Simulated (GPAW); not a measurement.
# Quasiparticle gap of rocksalt CaO from band-edge self-energies: G₀W₀ on PBE with a plasmon pole

The gap of calcium oxide limits where defect levels can lie and what energy is needed to inject a carrier. The PBE functional gives Kohn-Sham levels whose separation is usually too small for this purpose. The G₀W₀ method corrects them, but a full treatment of the frequency dependence of screening is costly. We ask how the correction arises at the two band edges, and whether a single plasmon pole is good enough for it in CaO.

## From the quasiparticle equation to a band-edge shift

Let $h$ contain the kinetic energy, the ionic potential and the Hartree potential. The quasiparticle and Kohn-Sham equations are

$$
h\psi+\Sigma(E)\psi=E\psi,\qquad (h+V^{xc})\varphi=\varepsilon\varphi ,
$$

where $\Sigma$ acts as a non-local operator. The first approximation replaces $\psi$ by $\varphi$. Projecting on $\varphi$ then gives, to first order in $\Sigma-V^{xc}$,

$$
E=\varepsilon+\langle\varphi|\Sigma(E)-V^{xc}|\varphi\rangle .
$$

The unknown $E$ stands on both sides. The second approximation is a linear expansion about $\varepsilon$. From here on $\Sigma$ and $V^{xc}$ denote diagonal matrix elements, and $\Sigma'$ is the energy derivative at $\varepsilon$:

$$
E-\varepsilon=\Sigma(\varepsilon)-V^{xc}+(E-\varepsilon)\Sigma' .
$$

Collecting the terms in $E-\varepsilon$ yields

$$
E=\varepsilon+Z\Delta,\qquad Z=\frac{1}{1-\Sigma'},\qquad \Delta=\Sigma(\varepsilon)-V^{xc}.
$$

## Exchange and correlation

The third approximation is the GW form, built once from Kohn-Sham quantities:

$$
\Sigma(\mathbf r,\mathbf r',E)=\frac{i}{2\pi}\int d\omega\,e^{i\omega\eta}\,G_0(\mathbf r,\mathbf r',E+\omega)\,W_0(\mathbf r,\mathbf r',\omega),
$$

$$
G_0(E)=\sum_m\frac{\varphi_m(\mathbf r)\varphi_m^*(\mathbf r')}{E-\varepsilon_m\pm i\eta},
$$

with the upper sign for empty states and the lower for occupied ones. We split $W_0=v+W^c$. For the bare Coulomb part $v$ the contour closes in the upper half-plane, where only occupied states have poles, each contributing $-1$:

$$
\Sigma^x(\mathbf r,\mathbf r')=-\sum_m^{\rm occ}\varphi_m(\mathbf r)\varphi_m^*(\mathbf r')\,v(\mathbf r-\mathbf r').
$$

For $W^c$ we write $A(\omega)$ for an element of the inverse dielectric matrix less the unit matrix. The fourth approximation gives each element one pole pair:

$$
A(\omega)=R\left[\frac{1}{\omega-\tilde\omega+i\eta}-\frac{1}{\omega+\tilde\omega-i\eta}\right].
$$

The Godby-Needs scheme fits $R$ and $\tilde\omega$ to $A$ at zero and at one imaginary frequency $i\omega_0$. Since $A(0)=-2R/\tilde\omega$ and $A(i\omega_0)=-2R\tilde\omega/(\tilde\omega^2+\omega_0^2)$,

$$
\tilde\omega=\omega_0\sqrt{\frac{A(i\omega_0)}{A(0)-A(i\omega_0)}},\qquad R=-\tfrac12A(0)\,\tilde\omega .
$$

The frequency integral for one state $m$ and one matrix element is now elementary. For empty $m$ we close above and pick up the pole at $-\tilde\omega$; for occupied $m$ we close below and pick up the pole at $+\tilde\omega$:

$$
I_m(E)=\frac{R}{E-\varepsilon_m-\tilde\omega}\ \ (\text{empty}),\qquad
I_m(E)=\frac{R}{E-\varepsilon_m+\tilde\omega}\ \ (\text{occupied}).
$$

Weighting by the Coulomb interaction and the plane-wave overlaps $M_{\mathbf G}^m=\langle\varphi|e^{i(\mathbf q+\mathbf G)\cdot\mathbf r}|\varphi_m\rangle$ gives, for crystal volume $\Omega$,

$$
\Sigma^c(E)=\frac1\Omega\sum_{\mathbf q,m}\sum_{\mathbf G\mathbf G'}M_{\mathbf G}^m\,v_{\mathbf G\mathbf G'}(\mathbf q)\,I^{m}_{\mathbf G\mathbf G'}(E)\,M_{\mathbf G'}^{m*}.
$$

At a band edge no denominator is smaller in magnitude than $\tilde\omega$. The diagonal terms have $R>0$ and therefore a negative slope. With the positive spectral weight of a physical screened interaction this holds for the whole sum, so $\Sigma'<0$ and $0<Z<1$.

A state $m$ close in energy to the edge contributes $\pm R/\tilde\omega=\mp A(0)/2$, which depends only on static screening, and that is fitted exactly. Its slope, $-R/\tilde\omega^2=A(0)/(2\tilde\omega)$, does depend on the pole position. The plasmon-pole error therefore enters through $Z$ and through states far from the edge.

Subtracting the two edges, we obtain

$$
E_g^{GW}=E_g^{KS}+\delta E_g,\qquad \delta E_g=Z_c\Delta_c-Z_v\Delta_v .
$$

A shift found on a coarse mesh can be carried to a dense band path as a scissors: $\delta E_g$ is added to the Kohn-Sham gap found there, on the assumption that it varies little with $\mathbf k$.

## The two edges of CaO

The starting structure of one or more of the runs came from the Materials Project.

| quantity | symbol | value | unit | origin |
| --- | --- | --- | --- | --- |
| origin of the cell | $\text{cell}$ | relaxed in the database | – | structure |
| k-point mesh of the calculation | $\mathbf{k}$ | 6×6×6 | – | setting of the run |
| bands in the sums | $N_b$ | 115 | – | setting of the run |
| cutoff of the screening | $E^\chi$ | 150 | eV | setting of the run |
| frequency treatment | $\omega$ | Godby-Needs plasmon pole | – | setting of the run |
| k-point of the valence-band top (fractional) | $\mathbf{k}_v$ | (0, 0, 0) | – | computed [1] |
| Kohn-Sham level, valence-band top | $\varepsilon_v$ | 4.774 | eV | computed [1] |
| exchange self-energy, valence-band top | $\Sigma^x_v$ | −25.441 | eV | computed [1] |
| correlation self-energy at the Kohn-Sham level, valence-band top | $\Sigma^c_v$ | 4.003 | eV | computed [1] |
| exchange-correlation potential, valence-band top | $V^{xc}_v$ | −20.216 | eV | computed [1] |
| renormalisation factor, valence-band top | $Z_v$ | 0.787 | – | computed [1] |
| k-point of the conduction-band bottom (fractional) | $\mathbf{k}_c$ | (0.5, 0.5, 0) | – | computed [1] |
| Kohn-Sham level, conduction-band bottom | $\varepsilon_c$ | 8.466 | eV | computed [1] |
| exchange self-energy, conduction-band bottom | $\Sigma^x_c$ | −6.386 | eV | computed [1] |
| correlation self-energy at the Kohn-Sham level, conduction-band bottom | $\Sigma^c_c$ | −4.052 | eV | computed [1] |
| exchange-correlation potential, conduction-band bottom | $V^{xc}_c$ | −12.155 | eV | computed [1] |
| renormalisation factor, conduction-band bottom | $Z_c$ | 0.848 | – | computed [1] |
| gap on the mesh from a smaller basis (40 bands, screening cutoff 75 eV), to show the drift | $E_g^{small}$ | 5.964 | eV | computed [1] |

[1] Computed: GPAW 26.7.0, G0W0 on PBE, plane waves, PAW.

The valence top, mainly oxygen 2p, lies at Γ. The conduction bottom, with strong calcium 3d character, lies at X. The gap is indirect, and both points belong to the mesh, so no scissors is needed to reach them. Nor would one constant shift suit the whole lowest conduction band: the calculation raises it at Γ by less than half as much as at X. The Kohn-Sham gap is

$$
E_g^{KS}=\varepsilon_c-\varepsilon_v=8.466-4.774=3.692\ \text{eV}.
$$

The corrections before renormalisation are

$$
\Delta_v=\Sigma^x_v+\Sigma^c_v-V^{xc}_v=-25.441+4.003+20.216=-1.222\ \text{eV},
$$

$$
\Delta_c=\Sigma^x_c+\Sigma^c_c-V^{xc}_c=-6.386-4.052+12.155=1.717\ \text{eV}.
$$

The valence edge moves down and the conduction edge up. A constant added to the electrostatic potential would shift both $\varepsilon$ values but neither correction, because $\Sigma^c$ depends only on energy differences. With the renormalisation factors,

$$
\delta E_g=0.848\times1.717-0.787\times(-1.222)=2.418\ \text{eV},
$$

$$
E_g^{GW}=3.692+2.418=6.110\ \text{eV}.
$$

## What screening and renormalisation do

If bare exchange alone replaced $V^{xc}$, the first-order gap would be

$$
E_g^x=3.692+(-6.386+12.155)-(-25.441+20.216)=14.69\ \text{eV}.
$$

The share of that opening which survives is

$$
f=\frac{\delta E_g}{E_g^x-E_g^{KS}}=\frac{2.418}{14.69-3.692}=0.220 .
$$

Most of the loss is due to correlation, which raises the valence edge and lowers the conduction edge: $\Sigma^c_c-\Sigma^c_v=-8.055$ eV. The rest comes from the energy dependence of $\Sigma$. At the valence edge its slope is

$$
\Sigma'_v=1-\frac1{Z_v}=1-\frac1{0.787}=-0.271,
$$

negative as derived. Setting both factors $Z$ to one would give

$$
E_g^{Z=1}=3.692+1.717+1.222=6.631\ \text{eV},
$$

which is 0.521 eV above the renormalised gap.

## Against full frequency dependence

The reference is the same G₀W₀ calculation with the plasmon pole replaced by the full frequency dependence of the screening. It is a computed gap, not a measured one.

| quantity | this estimate | held against | unit | estimate less reference |
| --- | --- | --- | --- | --- |
| gap on the mesh, against the same calculation with full frequency dependence | 6.110 | 6.086 (a) | eV | +0.024 |

(a) Full calculation, as in [1].

The plasmon-pole gap is too wide by 0.024 eV. This exceeds the rounding of the inputs, which amounts to a few thousandths of an eV, so it reflects the frequency treatment, including any error of the frequency grid in the reference. The full calculation gives smaller factors $Z$ at both edges. This difference alone would make the plasmon-pole gap too wide by about 0.07 eV, but the differences in $\Sigma^c$ take back roughly 0.05 eV. Most of the net difference arises at the conduction edge, which the single pole places about 0.03 eV too high; the valence edge differs by less than 0.01 eV.

For the gap of CaO the single pole is thus adequate, even with 3d states at the conduction edge, though partly because two errors cancel. The basis matters more. With 40 bands and a screening cutoff of 75 eV the gap is 5.964 eV, which is about 0.15 eV below the value found here. The drift is upward, and a calculation extrapolated in the screening cutoff opens the gap by roughly another 0.3 eV. The k-point mesh matters little: changing it moves the gap by less than 0.01 eV. Atomic data sets not built for high empty states add further doubt to the absolute value.

Agreement between the two frequency treatments also leaves their shared PBE starting point untested. Screening computed from too small a gap is usually too strong, which tends to leave the G₀W₀ gap of an ionic oxide too small, typically by some tenths of an eV or more.

## Range of validity

- **Coupling.** The linear formula needs a well-defined quasiparticle and a shift small against $\tilde\omega$. Here the edges move by roughly 1 and 1.5 eV, against pole energies of order 10 eV or more. For larger shifts the equation for $E$ must be solved without expansion. If the PBE orbitals or screening are poor, self-consistent GW takes over; in strongly correlated open-shell systems, methods beyond GW are needed.
- **Frequency.** For deep levels, or where strong low-energy interband transitions shape the screening, the full frequency integral replaces the single pole.
- **Temperature.** The formula describes fixed ions and filled valence bands. In a polar oxide even zero-point motion can change the gap by some tenths of an eV, and an electron-phonon self-energy must be added.
- **Doping.** Free carriers add metallic screening and fill band states; both must then enter $G_0$ and $W_0$.
- **Size.** In very thin films and clusters, confinement and the surroundings alter the levels and the screening, so the finite structure itself must be calculated.
- **Optical absorption.** The quasiparticle gap refers to adding and removing separate electrons. Bound electron-hole pairs require the Bethe-Salpeter equation.

Measured cost of this study's runs, whether or not they are used above (GPAW, PBE, CaO, 2 atoms, cutoff 600 eV), all on 4 MPI ranks of Arm Neoverse V2, shared host:

| run | k-mesh | bands | screening cutoff | frequencies | wall time |
| --- | --- | --- | --- | --- | --- |
| SCF | 8×8×8 | – | – | – | 4.1 s |
| bands | – | – | – | – | 4.1 s |
| states at fixed density | 6×6×6 | 259 | – | – | 6.7 s |
| G0W0 | 6×6×6 | 40 | 75 eV | plasmon pole | 17 s |
| G0W0 | 6×6×6 | 115 | 150 eV | plasmon pole | 55 s |
| G0W0 | 6×6×6 | – | 250 eV | plasmon pole | 7.8 min |
| G0W0 | 6×6×6 | 115 | 150 eV | full frequency | 85 s |
| states at fixed density | 4×4×4 | 125 | – | – | 4.3 s |
| G0W0 | 4×4×4 | 115 | 150 eV | plasmon pole | 14 s |
| states at fixed density | 8×8×8 | 50 | – | – | 7.5 s |
| G0W0 | 8×8×8 | 40 | 75 eV | plasmon pole | 51 s |

Each time is that of one step. Some steps read the files of earlier runs, which need not all be listed here.
